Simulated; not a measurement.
## hypothetical LuNiN2: parallel and opposed starts

A self-consistent run ends on one state, which hangs on the start. Several orders of hypothetical LuNiN2 are therefore started and their energies compared.

Main program and level: unnamed code; PBE with U = 6 eV on Ni d; plane-wave spin-polarised DFT, collinear, default PAW files, relaxation of atoms and cell.

## 1. Set-up

The structure is orthorhombic, space group Amm2 (No. 38). The conventional cell has a = 3.406 Å, b = 4.436 Å, c = 5.832 Å, α = 90.00°, β = 90.00°, γ = 90.00°. Nearest to Lu lie 8 N at 2.50 to 2.59 Å. Nearest to Ni lie 4 N at 1.89 to 1.93 Å. Nearest to N lie 1 N at 1.39 Å and 2 Ni at 1.89 to 1.93 Å and 4 Lu at 2.50 to 2.59 Å. invented: LuFeC2 (Amm2) with N for C, Ni for Fe. Farther neighbours and most contacts between anions are not listed.

## 2. Coarse relaxation

Cell and atoms are relaxed together, until forces and stress fall under their thresholds.

Contents of input.yaml:

```yaml
crystal:
  lattice:
    - [3.406441, 0.0, 0.0]
    - [0.0, 2.218088, 2.916057]
    - [0.0, -2.218088, 2.916057]
  atoms:
    - { symbol: Lu, position: [0.0, 0.99224576, 0.99224576] }
    - { symbol: Ni, position: [0.5, 0.39129073, 0.39129073], spin: 2.0 }
    - { symbol: "N", position: [0.5, 0.8572814, 0.54418194] }
    - { symbol: "N", position: [0.5, 0.54418194, 0.8572814] }
magnetization:
  spin_polarized: true
kpoints:
  mp_grid: { grid: [6, 6, 6] }
hamiltonian:
  xc: pbe
  hubbard: { sites: [{ species: Ni, l: d, u_eff: 6.0 }] }
scf:
  occupations: { method: fermi_dirac, width: 0.1 }
  lower_state_search: "off"
relax:
  adjacent_minimum: "off"
  f_tol: 0.05
  max_steps: 40
  cell: { stress_tol: 0.5 }
```

Started as:

```console
dft run input.yaml --threads 2 --pin off --max-ram 5120MiB --backend cpu --events-out ev --progress --plain --runs-dir out
```

Numbers of over 12 decimals in the logs are rounded to 6 here.

Log:

```text
Lu: projections on atomic orbitals take those of the free atom [Kr 4d10] 4f14 5s2 5p6 5d1 6s2, of charge +0.00 (hamiltonian.pseudopotentials.projection_atoms); the dataset's partial waves leave at most 5.1e-5 of an orbital's norm unspanned inside its sphere
Ni: projections on atomic orbitals take those of the free atom [Ne] 3s2 3p6 3d8 4s2, of charge +0.00 (hamiltonian.pseudopotentials.projection_atoms); the dataset's partial waves leave at most 1.6e-6 of an orbital's norm unspanned inside its sphere
N: projections on atomic orbitals take those of the free atom [He] 2s2 2p3, of charge +0.00 (hamiltonian.pseudopotentials.projection_atoms); the dataset's partial waves leave at most 9.3e-9 of an orbital's norm unspanned inside its sphere
Engine: dft, aarch64-unknown-linux-gnu
Pseudopotentials: kind: paw
Pseudopotential: Lu, paw, valence charge 25, recommended cutoff 420 eV (normal), Lu.paw
Pseudopotential: Ni, paw, valence charge 18, recommended cutoff 420 eV (normal), Ni.paw
Pseudopotential: N, paw, valence charge 5, recommended cutoff 420 eV (normal), N.paw
Functional definition: PBE
  parameter kappa = 0.804
  parameter beta = 0.066725
  exchange = pbe_x(kappa = kappa, mu = beta*pi^2/3)
  correlation = pbe_c(beta = beta)
Crystal: 4 atoms, lattice volume = 44.066 Å³
Basis set: ecut = 420 eV, 865 PW (Γ), exchange–correlation on 48×50×50 points (8 copies of the dense FFT grid, shifted against one another)
Bands: 33, of which v1, the nominal top of the filled ones, is band 27 counted from 1 (26 counted from 0)
Symmetry: 4 space group operations
Space group: Amm2 (ITA 38), of the structure as read, at distance tolerance 3.5e-5 Å
Magnetic group: BNS 38.187 (UNI 285), of the structure as read, at distance tolerance 3.5e-5 Å
k-points: 52 of 216 (time reversal used)
Non-local potential: Lu, projectors of the file, l = 0: 3, l = 1: 2, l = 2: 2, l = 3: 3
Non-local potential: Ni, projectors of the file, l = 0: 3, l = 1: 2, l = 2: 3, l = 3: 1
Non-local potential: N, projectors of the file, l = 0: 2, l = 1: 2, l = 2: 1
PAW form: soft (Blöchl's): semilocal exchange-correlation on the pseudo side does not see the compensation charge
PAW one-centre angular grid: Lu, 590 points (default); XC on 64 Gauss nodes
PAW one-centre angular grid: Ni, 590 points (default); XC on 64 Gauss nodes
PAW one-centre angular grid: N, 110 points (default); XC on 64 Gauss nodes
Initial density: superposition of atomic densities (chi_scale 0.1, normalization cell, long waves kept (reshape's long-wave potential 0.00 eV rms))
Starting moments: Σ|m| = 2 μB on 1 of 4 sites
Initial wavefunctions: pseudopotential atomic-orbital guess
Functional: x = pbe(κ = 0.804, μ = 0.219515), c = pbe(β = 0.066725)
SCF iter   1: F=—  HF=-21338.060507 eV  |F-HF|=—  |Δ(HF+E_count)|=         —  Δρ=1.45e-1 (↑5.37e-2 ↓1.45e-1)  dr2=8.56e0  dr2_m=2.91e0  M=0.831 μB ∫|m|=0.964 μB  β_m=0.30  ethr=3.10e-3  ⟨swp⟩=5.1  Hψ=16114  notcnv=0
preconditioner: auto → Kerker (q_TF=auto, 2.814 Å⁻¹)  [metal: Δε(μ)=0.005 eV  Ē_g=13.809 eV  σ=0.100 eV  W_gap=0.01  n_scr=16 (ndim 8)  ℏωp=36.7 eV  f_vac=0.000  D(μ)=1.53/eV (n_scr^D=8)]
spin=Collinear: Kerker preconditioning applied to the charge; magnetization (m = ρ↑ − ρ↓) channel mixes plain (no charge-response kernel on spin).
SCF iter   2: F=—  HF=-21337.521566 eV  |F-HF|=—  |Δ(HF+E_count)|=   5.39e-1  Δρ=7.53e-2 (↑7.53e-2 ↓7.12e-2)  dr2=1.67e0  dr2_m=1.74e0  M=1.064 μB ∫|m|=1.261 μB  β_m=0.30  ethr=3.10e-3  ⟨swp⟩=3.3  Hψ=8203  notcnv=0  defer=51
Mixer restart at iter 2: flushing history
spin-set hold released at iteration 2 (the charge has settled, or the pull on large starting moments outlasts its swing): the magnetisation degrees of freedom join the quasi-Newton model from the next iteration; the mixer history was flushed
[...]
relax step   4: F+E_penalty+E_count = -21338.50982488 eV  Δ(F+E_penalty+E_count) = -5.369e-2 eV  max|allowed force component| = 2.624e-1 eV/Å  Δτ_max = 0.0816 Å  P = +1.302 GPa  Ω = 46.039 Å³  energy of the carried Pulay correction = -5.706e-3 eV  (10 SCF iters, dr2 threshold 4.00e-7 eV, accepted)
relax step   6: F+E_penalty+E_count = -21338.54813119 eV  Δ(F+E_penalty+E_count) = -3.831e-2 eV  max|allowed force component| = 1.449e-1 eV/Å  Δτ_max = 0.0977 Å  P = +0.736 GPa  Ω = 46.766 Å³  energy of the carried Pulay correction = -7.744e-3 eV  (13 SCF iters, accepted)
relax step   8: F+E_penalty+E_count = -21338.60347098 eV  Δ(F+E_penalty+E_count) = -4.595e-2 eV  max|allowed force component| = 1.140e-2 eV/Å  Δτ_max = 0.0000 Å  P = +1.243 GPa  Ω = 47.482 Å³  stress off target by 3.14e0 GPa  SCF on the basis re-selected at this cell (its energy is not comparable with the rows above)  (8 SCF iters)
relax step  10: F+E_penalty+E_count = -21338.61139923 eV  Δ(F+E_penalty+E_count) = -1.133e-3 eV  max|allowed force component| = 2.528e-2 eV/Å  Δτ_max = 0.0196 Å  P = -0.084 GPa  Ω = 48.619 Å³  energy of the carried Pulay correction = -3.888e-3 eV  (8 SCF iters, dr2 threshold 4.00e-7 eV, accepted)
relax step  11: F+E_penalty+E_count = -21338.61588776 eV  Δ(F+E_penalty+E_count) = -4.489e-3 eV  max|allowed force component| = 2.415e-2 eV/Å  Δτ_max = 0.0000 Å  P = -0.062 GPa  Ω = 48.619 Å³  stress off target by 3.25e-1 GPa  SCF on the basis re-selected at this cell (its energy is not comparable with the rows above)  (7 SCF iters)
basis re-selected at this cell: Δ(F+E_penalty+E_count) = -4.489e-3 eV, ΔP = +0.022 GPa vs the last step (what re-selecting the basis moved, of the pressure what is left beyond the Pulay correction that the steps carried, after the strain that the cell walked since its last selection, with what the two solves' SCF thresholds leave and, on support functions, any second-order correction that the steps lacked; it is no m [...]
SCF converged after 7 iterations
Magnetization: 0.8547 μB (26.9274 up, 26.0726 down)
Absolute magnetization: 0.9596 μB (∫|ρ↑−ρ↓|, with the PAW one-centre terms)
Spin contamination: 0.0644 ħ² per cell (⟨S²⟩ above its minimum at these occupations)
Per-site moments (μB) at R_I (Å): [(0.013693, 0.979616), (0.791713, 0.820132), (0.000121499, 0.604500), (0.000121499, 0.604500)]
Free energy (F): -21338.615888 eV
Harris-Foulkes:  -21338.615888 eV  (|F-HF|=8.48e-10)
Internal energy: -21338.594765 eV  (E = F + TS)
E sigma→0 (E₀):  -21338.605327 eV
Entropy (-TS):   -0.021122 eV (-5.281 meV/atom)
Fermi energy:    15.970061 eV
--- Per-component energies (eV) ---
  E_band       = -247.482915
  E_kinetic    = 962.946992
  E_local      = -10739.317055  (includes V_loc(G=0)·N_el)
  E_nonlocal   = 1312.387838
  E_hartree    = 4489.785034
  E_xc         = -422.676404
  E_vxc        = -519.833251  (∫ρ·V_xc dr)
  E_hubbard    = 1.822125  (on-site DFT+U / exact-exchange correction)
  E_vhub       = -22.608727  (the Hubbard potential's part of the band-sum identity)
  E_paw        = -9264.005826  (= ΣΔE_a)
  E_vpaw       = -220.630682  (= ΣTr[D̂ρ^β])
  E_aug_tail   = 0.000766  (compensation charges beyond the density's cutoff)
  E_ewald      = -7679.538235
  E_smearing   = -0.021122  (= −TS)
  E_closure    = -0.000000  (closes the sum)
  Σ components = -21338.615888   (vs F -21338.615888, Δ=0.00e0)
--- Forces (eV/Å), atoms counted from 1 ---
  atom   1  Lu     0.00000000     0.00000000    -0.02414481
  atom   2  Ni     0.00000000     0.00000000    -0.02226145
  atom   3  N      0.00000000     0.00094126     0.02320402
  atom   4  N      0.00000000    -0.00094126     0.02320402
  max |Σ_I F_I| component: 1.78e-6 eV/Å
--- Stress (GPa, compression-positive) ---
        0.082696       0.000000       0.000000
        0.000000      -0.324930       0.000000
        0.000000       0.000000       0.056795
  P = ⅓ Tr σ = -0.0618 GPa (-0.618 kbar)
Occupation matrices written to <dir>
--- Relaxed structure (9 steps of the walk, 8 accepted, 2 SCFs on fresh bases) ---
  F+E_penalty+E_count = -21338.61588776 eV   max|allowed force component| = 2.415e-2 eV/Å   (the final SCF, on the basis selected at the relaxed cell)
  cell:  # Å, volume = 48.6186 Å³
    - [3.495083, 0.0, 0.0]
    - [0.0, 2.070345, 3.359480]
    - [0.0, -2.070345, 3.359480]
  atoms:
    - { symbol: Lu, position: [0, 1.041885, 1.041885] }
    - { symbol: Ni, position: [0.5, 0.393656, 0.393656] }
    - { symbol: N, position: [0.5, 0.851687, 0.497771] }
    - { symbol: N, position: [0.5, 0.497771, 0.851687] }
```

It took 2.4 min on 2 threads of Arm Neoverse V1, shared host; peak memory 0.54 GiB.

The steps of the relaxation:

```tsv
step	energy less that of the first step (eV)	largest force component (eV/Å)	pressure (GPa)	volume (Å³)
1	0.0000	2.1616	13.50	44.07
2	-0.2899	1.6010	5.68	45.53
3	-0.4225	0.6594	0.95	45.98
4	-0.4762	0.2624	1.30	46.04
5	-0.4732	0.7786	5.16	46.43
6	-0.5145	0.1449	0.74	46.77
7	-0.5239	0.0175	0.09	47.48
8*	-0.5698	0.0114	1.24	47.48
9	-0.5766	0.1018	0.44	48.27
10	-0.5778	0.0253	-0.08	48.62
11*	-0.5823	0.0241	-0.06	48.62
```

Relaxation steps marked * repeat the geometry before them on a plane-wave basis chosen anew for their cell, so energy and pressure can jump there. Relaxation step 5 was tried and not accepted.

The run keeps the 4 symmetry operations that it works with, so distortions that break them were not tested.

```tsv
cell as run	before	after	change
a (Å)	3.406	3.495	+2.6 %
b (Å)	3.664	3.946	+7.7 %
c (Å)	3.664	3.946	+7.7 %
α (°)	74.52	63.29	-15.1 %
volume (Å³/atom)	11.02	12.15	+10.3 %
```

The atoms that moved most (Å, as changes of fractional coordinates times the final cell):

```tsv
atom	dx	dy	dz	length
Lu1	0.000	0.000	0.334	0.334
N3	0.000	0.085	-0.175	0.194
N4	0.000	-0.085	-0.175	0.194
Ni2	0.000	0.000	0.016	0.016
```

The relaxed structure:

```cif
data_structure
_symmetry_space_group_name_H-M 'P 1'
_symmetry_Int_Tables_number 1
_cell_length_a 3.4951
_cell_length_b 3.9462
_cell_length_c 3.9462
_cell_angle_alpha 63.289
_cell_angle_beta 90.000
_cell_angle_gamma 90.000
_cell_volume 48.62
loop_
_atom_site_label
_atom_site_type_symbol
_atom_site_fract_x
_atom_site_fract_y
_atom_site_fract_z
_atom_site_occupancy
Lu1 Lu 0.00000 0.04189 0.04189 1
Ni2 Ni 0.50000 0.39366 0.39366 1
N3 N 0.50000 0.85169 0.49777 1
N4 N 0.50000 0.49777 0.85169 1
```

The relaxation ends with a largest force component of 0.024 eV/Å and a pressure of -0.06 GPa.

## 3. Relaxation

This relaxation starts from the cell in which the run before ended, with a plane-wave basis chosen for that cell.

input.yaml, the sections that differ from step 2:

```yaml
crystal:
  lattice:
    - [3.49508273, 0.0, 0.0]
    - [0.0, 2.07034455, 3.35947972]
    - [0.0, -2.07034455, 3.35947972]
  atoms:
    - { symbol: Lu, position: [0.0, 0.04188546, 0.04188546] }
    - { symbol: Ni, position: [0.5, 0.39365573, 0.39365573], spin: 2.0 }
    - { symbol: "N", position: [0.5, 0.85168722, 0.49777142] }
    - { symbol: "N", position: [0.5, 0.49777142, 0.85168722] }
kpoints:
  mp_grid: { grid: [10, 10, 10] }
relax:
  adjacent_minimum: "off"
  f_tol: 0.01
  max_steps: 60
  cell: {}
# magnetization, hamiltonian, scf: as in step 2
```

Log:

```text
[...]
Crystal: 4 atoms, lattice volume = 48.619 Å³
Basis set: ecut = 420 eV, 959 PW (Γ), exchange–correlation on 48×54×54 points (8 copies of the dense FFT grid, shifted against one another)
Bands: 33, of which v1, the nominal top of the filled ones, is band 27 counted from 1 (26 counted from 0)
Symmetry: 4 space group operations
[...]
k-points: 186 of 1000 (time reversal used)
[...]
Starting moments: Σ|m| = 2 μB on 1 of 4 sites
[...]
SCF iter   1: F=—  HF=-21339.002605 eV  |F-HF|=—  |Δ(HF+E_count)|=         —  Δρ=1.55e-1 (↑5.72e-2 ↓1.55e-1)  dr2=1.17e1  dr2_m=3.53e0  M=0.588 μB ∫|m|=0.779 μB  β_m=0.30  ethr=3.10e-3  ⟨swp⟩=5.2  Hψ=57217  notcnv=0
[...]
SCF iter  15: F=-21338.616899 eV  HF=-21338.616899 eV  |F-HF|=1.46e-8  |Δ(HF+E_count)|=   4.86e-8  Δρ=3.45e-6 (↑2.73e-6 ↓3.45e-6)  dr2=1.42e-8  dr2_m=1.24e-10  M=0.857 μB ∫|m|=0.958 μB  ethr=1.89e-10  ⟨swp⟩=4.3  Hψ=62806  notcnv=0
SCF 1 converged in 15 iterations: F = -21338.616899 eV  dr2 = 1.42e-8
[...]
relax step   1: F+E_penalty+E_count = -21338.61689884 eV  Δ(F+E_penalty+E_count) = +0.000e0 eV  max|allowed force component| = 4.232e-2 eV/Å  Δτ_max = 0.0000 Å  P = -0.026 GPa  Ω = 48.619 Å³  (15 SCF iters, dr2 threshold 1.00e-7 eV, accepted)
[...]
relax step   2: F+E_penalty+E_count = -21338.61766123 eV  Δ(F+E_penalty+E_count) = -7.624e-4 eV  max|allowed force component| = 4.144e-2 eV/Å  Δτ_max = 0.0081 Å  P = +0.151 GPa  Ω = 48.452 Å³  energy of the carried Pulay correction = +4.435e-4 eV  (8 SCF iters, dr2 threshold 2.73e-7 eV, accepted)
[...]
relax step   4: F+E_penalty+E_count = -21338.61777566 eV  Δ(F+E_penalty+E_count) = -1.040e-4 eV  max|allowed force component| = 1.149e-2 eV/Å  Δτ_max = 0.0021 Å  P = -0.045 GPa  Ω = 48.483 Å³  energy of the carried Pulay correction = +3.614e-4 eV  (7 SCF iters, dr2 threshold 5.43e-8 eV, accepted)
[...]
relax step   6: F+E_penalty+E_count = -21338.61736749 eV  Δ(F+E_penalty+E_count) = +5.126e-4 eV  max|allowed force component| = 1.926e-3 eV/Å  Δτ_max = 0.0000 Å  P = -0.019 GPa  Ω = 48.449 Å³  stress off target by 6.47e-2 GPa  SCF on the basis re-selected at this cell (its energy is not comparable with the rows above)  (7 SCF iters)
[...]
relax step   8: F+E_penalty+E_count = -21338.61736529 eV  Δ(F+E_penalty+E_count) = -7.915e-6 eV  max|allowed force component| = 3.697e-4 eV/Å  Δτ_max = 0.0000 Å  P = -0.000 GPa  Ω = 48.451 Å³  stress off target by 1.78e-3 GPa  SCF on the basis re-selected at this cell (its energy is not comparable with the rows above)  (6 SCF iters)
[...]
SCF converged after 6 iterations
Magnetization: 0.8606 μB (26.9303 up, 26.0697 down)
Absolute magnetization: 0.9589 μB (∫|ρ↑−ρ↓|, with the PAW one-centre terms)
[...]
Per-site moments (μB) at R_I (Å): [(0.012466, 0.980768), (0.793171, 0.818591), (0.00420974, 0.605635), (0.00420974, 0.605635)]
Free energy (F): -21338.617365 eV
[...]
Internal energy: -21338.598145 eV  (E = F + TS)
E sigma→0 (E₀):  -21338.607755 eV
Entropy (-TS):   -0.019220 eV (-4.805 meV/atom)
Fermi energy:    15.998037 eV
[...]
--- Forces (eV/Å), atoms counted from 1 ---
  atom   1  Lu    -0.00000000     0.00000000     0.00013531
  atom   2  Ni     0.00000000    -0.00000000     0.00029234
  atom   3  N     -0.00000000    -0.00036969    -0.00020737
  atom   4  N     -0.00000000     0.00036969    -0.00020737
  max |Σ_I F_I| component: 1.29e-5 eV/Å
--- Stress (GPa, compression-positive) ---
        0.001783       0.000000       0.000000
        0.000000      -0.000799      -0.000000
        0.000000      -0.000000      -0.001435
  P = ⅓ Tr σ = -0.0002 GPa (-0.002 kbar)
Occupation matrices written to <dir>
--- Relaxed structure (6 steps of the walk, 6 accepted, 2 SCFs on fresh bases) ---
[...]
cell:  # Å, volume = 48.4507 Å³
    - [3.484360, 0, 0]
    - [0, 2.073288, 3.353416]
    - [0, -2.073288, 3.353416]
  atoms:
    - { symbol: Lu, position: [0, 0.040122, 0.040122] }
    - { symbol: Ni, position: [0.5, 0.393863, 0.393863] }
    - { symbol: N, position: [0.5, 0.852546, 0.498469] }
    - { symbol: N, position: [0.5, 0.498469, 0.852546] }
```

The job ended after 5.3 min (2 threads; peak memory 0.99 GiB; 11 min of CPU time).

The steps of the relaxation:

```tsv
step	energy less that of the first step (eV)	largest force component (eV/Å)	pressure (GPa)	volume (Å³)
1	0.0000	0.0423	-0.03	48.62
2	-0.0008	0.0414	0.15	48.45
3	-0.0008	0.0295	0.00	48.49
4	-0.0009	0.0115	-0.05	48.48
5	-0.0010	0.0020	0.00	48.45
6*	-0.0005	0.0019	-0.02	48.45
7	-0.0005	0.0003	0.00	48.45
8*	-0.0005	0.0004	0.00	48.45
```

Relaxation steps marked * repeat the geometry before them on a plane-wave basis chosen anew for their cell, so energy and pressure can jump there.

Forces are held to the 4 operations that the run works with; a distortion that breaks them can't arise in this run.

```tsv
conventional cell, symmetrised	before	after	change
a (Å)	3.495	3.484	-0.3 %
b (Å)	4.141	4.147	+0.1 %
c (Å)	6.719	6.707	-0.2 %
volume (Å³/atom)	12.15	12.11	-0.3 %
```

The atoms that moved most (Å, as changes of fractional coordinates times the final cell):

```tsv
atom	dx	dy	dz	length
Lu1	0.000	0.000	-0.012	0.012
N3	0.000	0.000	0.005	0.005
N4	0.000	0.000	0.005	0.005
```

The relaxed structure:

```xyz
4
Lattice="3.4844 0.0000 0.0000 0.0000 2.0733 3.3534 0.0000 -2.0733 3.3534" Properties=species:S:1:pos:R:3 pbc="T T T"
Lu    0.0000    0.0000    0.2691
Ni    1.7422    0.0000    2.6416
N     1.7422    0.7341    4.5305
N     1.7422   -0.7341    4.5305
```

(Part 1 of 2 ends here.)

[Logs and program files are shortened in this print: banners, set-up blocks, solver, clock and traceback lines can be left out without a mark of their own.]

[Logs are printed without paths, hosts, clocks, repeated set-up lines and the standing remarks that a program may print on its own settings, such as how far it seeks lower states.]

[Hosts, paths, dates, database ids (printed as entryN), source tags and the programs' standing remarks are cut or masked in the printed files.]

[Where a cell is said to come from a database of computed structures, the database is the Materials Project.]
